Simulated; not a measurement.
# Magnetic state of FeNi3 from several starts, part 2 of 2

Wanted: the moments of FeNi3 and the energy of each order that was tried.

Plane-wave spin-polarised DFT; first run at PBE; each input names its own settings.

So far, largest site moment (μB): step 2 (order 1, typed as ferro ++++) 2.76; step 3 (start 2: antiferro q=(0,0,1/2) +−+−−++−) 2.73.

## Step 4: Start 3: antiferro q=(0,0,1/2) +−+−+−+− (continued)

Level of this step: PBE; plane-wave spin-polarised DFT, collinear, default PAW files, self-consistent single point.

Site moment by atom:

| atom | site moment (μB) |
| --- | --- |
| Fe1 | 2.73 |
| Fe2 | -2.73 |
| Ni3 | -0.20 |
| Ni4 | 0.20 |
| Ni5 | 0.20 |
| Ni6 | -0.20 |
| Ni7 | 0.00 |
| Ni8 | 0.00 |

The run ends antiferromagnetic, with moments up to 2.73 μB; some typed moments turned over, 34.4 meV an atom above the first run in free energy.

## Step 5: Order 4, typed as antiferro q=(0,0,1/2) +−+−+−−+

The cell is doubled to 8 atoms to hold this order.

input.yaml reads:

```yaml
crystal:
  lattice:
    - [0.0, 2.79036987, 2.79036987]
    - [2.79036987, 0.0, 2.79036987]
    - [5.58073974, 5.58073974, 0.0]
  atoms:
    - { symbol: Fe, position: [0.0, 0.0, 0.0], spin: 2.8 }
    - { symbol: Fe, position: [0.0, 0.0, 0.5], spin: -2.8 }
    - { symbol: Ni, position: [0.75, 0.75, 0.375], spin: 1.0 }
    - { symbol: Ni, position: [0.75, 0.75, 0.875], spin: -1.0 }
    - { symbol: Ni, position: [0.25, 0.25, 0.125], spin: 1.0 }
    - { symbol: Ni, position: [0.25, 0.25, 0.625], spin: -1.0 }
    - { symbol: Ni, position: [0.5, 0.5, 0.25], spin: -1.0 }
    - { symbol: Ni, position: [0.5, 0.5, 0.75], spin: 1.0 }
magnetization:
  spin_polarized: true
kpoints:
  mp_grid: { grid: [14, 14, 7] }
hamiltonian:
  xc: pbe
scf:
  occupations: { method: fermi_dirac, width: 0.15 }
  lower_state_search: "off"
checkpoint:
  write: ground.run
  compress: false
  write_wavefunctions: false
  write_every: 100000
```

Started as:

```sh
$ dft run input.yaml --threads 2 --pin off --max-ram 5120MiB --backend cpu --events-out ev --progress --plain --runs-dir out
```

Numbers of over 12 decimals in the logs are rounded to 6 here.

Output:

```text
[...]
Crystal: 8 atoms, lattice volume = 86.905 Å³
Basis set: ecut = 420 eV, 1731 PW (Γ)
Bands: 92, of which v1, the nominal top of the filled ones, is band 70 counted from 1 (69 counted from 0)
Symmetry: 6 space group operations
[...]
k-points: 144 of 1372 (time reversal used)
[...]
Starting moments: Σ|m| = 11.6 μB on 8 of 8 sites
[...]
Per-site moments (μB) at R_I (Å): [(2.726913, 0.996819), (-2.726913, 0.996819), (-0.201847, 0.996819), (0.201847, 0.996819), (0.201835, 0.996819), (-0.201835, 0.996819), (-2.3857164237247438e-5, 0.996819), (2.3857164237266177e-5, 0.996819)]
Free energy (F): -43999.086651 eV
[...]
Internal energy: -43998.295961 eV  (E = F + TS)
E sigma→0 (E₀):  -43998.691306 eV
Entropy (-TS):   -0.790690 eV (-98.836 meV/atom)
Fermi energy:    18.668374 eV
[...]
[key lines of the parts left out:]
SCF converged after 23 iterations
Magnetization: 0.0000 μB (70.0000 up, 70.0000 down)
```

Wall time 2.2 min (2 threads of Arm Neoverse V1, shared host); peak memory 1.4 GiB.

The run ends antiferromagnetic, with moments up to 2.73 μB; some typed moments turned over, 34.4 meV an atom above the first run in free energy.

## Step 6: Run 5 (antiferro q=(0,0,1/2) +−−++−+−)

The cell is doubled to 8 atoms to hold this order.

input.yaml, the sections that differ from step 5:

```yaml
crystal:
  lattice:
    - [0.0, 2.79036987, 2.79036987]
    - [2.79036987, 0.0, 2.79036987]
    - [5.58073974, 5.58073974, 0.0]
  atoms:
    - { symbol: Fe, position: [0.0, 0.0, 0.0], spin: 2.8 }
    - { symbol: Fe, position: [0.0, 0.0, 0.5], spin: -2.8 }
    - { symbol: Ni, position: [0.75, 0.75, 0.375], spin: -1.0 }
    - { symbol: Ni, position: [0.75, 0.75, 0.875], spin: 1.0 }
    - { symbol: Ni, position: [0.25, 0.25, 0.125], spin: 1.0 }
    - { symbol: Ni, position: [0.25, 0.25, 0.625], spin: -1.0 }
    - { symbol: Ni, position: [0.5, 0.5, 0.25], spin: 1.0 }
    - { symbol: Ni, position: [0.5, 0.5, 0.75], spin: -1.0 }
# magnetization, kpoints, hamiltonian, scf, checkpoint: as in step 5
```

Output:

```text
[...]
Crystal: 8 atoms, lattice volume = 86.905 Å³
Basis set: ecut = 420 eV, 1731 PW (Γ)
Bands: 92, of which v1, the nominal top of the filled ones, is band 70 counted from 1 (69 counted from 0)
Symmetry: 6 space group operations
[...]
k-points: 144 of 1372 (time reversal used)
[...]
Starting moments: Σ|m| = 11.6 μB on 8 of 8 sites
[...]
Per-site moments (μB) at R_I (Å): [(2.726894, 0.996819), (-2.726894, 0.996819), (-0.201824, 0.996819), (0.201824, 0.996819), (0.201842, 0.996819), (-0.201842, 0.996819), (1.5802722794501608e-5, 0.996819), (-1.5802722794480977e-5, 0.996819)]
Free energy (F): -43999.086651 eV
[...]
Internal energy: -43998.295950 eV  (E = F + TS)
E sigma→0 (E₀):  -43998.691300 eV
Entropy (-TS):   -0.790701 eV (-98.838 meV/atom)
Fermi energy:    18.668399 eV
[...]
[key lines of the parts left out:]
SCF converged after 26 iterations
Magnetization: 0.0000 μB (70.0000 up, 70.0000 down)
```

The job ended after 2.3 min (2 threads; peak memory 1.4 GiB; 4.7 min of CPU time).

The run ends antiferromagnetic, with moments up to 2.73 μB; some typed moments fell under 0.15 μB, 34.4 meV an atom above the first run in free energy.

## Step 7: The states side by side

Lowest of the starts tried; no proof of the ground state; «order kept» is no where a typed moment turned over or fell under 0.15 μB. Ranking, by row:

| typed order | final state | order kept | energy over the lowest (meV an atom) | energy (meV a magnetic atom) | largest moment (μB) | net moment (μB a cell) | atoms |
| --- | --- | --- | --- | --- | --- | --- | --- |
| ferro ++++ | ferromagnetic | yes | 0 | 0 | 2.759 | 4.357 | 4 |
| antiferro q=(0,0,1/2) +-+-+-+- | antiferromagnetic | no | 34.44 | 34.44 | 2.727 | 0 | 8 |
| antiferro q=(0,0,1/2) +--++-+- | antiferromagnetic | no | 34.44 | 34.44 | 2.727 | 0 | 8 |
| antiferro q=(0,0,1/2) +-+--++- | antiferromagnetic | no | 34.44 | 34.44 | 2.727 | 0 | 8 |
| antiferro q=(0,0,1/2) +-+-+--+ | antiferromagnetic | no | 34.44 | 34.44 | 2.727 | 0 | 8 |

## Step 8: Outcome

```
lowest state found                : ferromagnetic (typed ferro ++++)
largest site moment in that state : 2.76 μB
net moment a cell in that state   : 4.36 μB
next state                        : antiferromagnetic, 34.4 meV a magnetic atom higher
```

**Reading.** Of the runs that finished, the ferromagnetic state from the start «ferro ++++» lies lowest, with moments up to 2.76 μB, 34 meV a magnetic atom below the next, an antiferromagnetic state. 4 of 5 starts lost or turned typed moments, so their energies belong to the state reached, not the one typed.

**Limits.** Only free energies at a smearing of 0.15 eV are compared; with states at the Fermi level the differences shift at zero width. Only 2 distinct end states were reached, which is no proof of the ground state: further patterns and wavevectors are not in the ranking. The cell is a computed entry of a database, at its computed volume; whether it is the phase that this substance takes at low temperature was not checked, so the results belong to this structure alone. The program's own search for lower states was off in the run that this rests on.

[Logs and program files are shortened in this print: banners, set-up blocks, solver, clock and traceback lines can be left out without a mark of their own.]

[Logs are printed without paths, hosts, clocks, repeated set-up lines and the standing remarks that a program may print on its own settings, such as how far it seeks lower states.]

[Hosts, paths, dates, database ids (printed as entryN), source tags and the programs' standing remarks are cut or masked in the printed files.]

[Where a cell is said to come from a database of computed structures, the database is the Materials Project.]
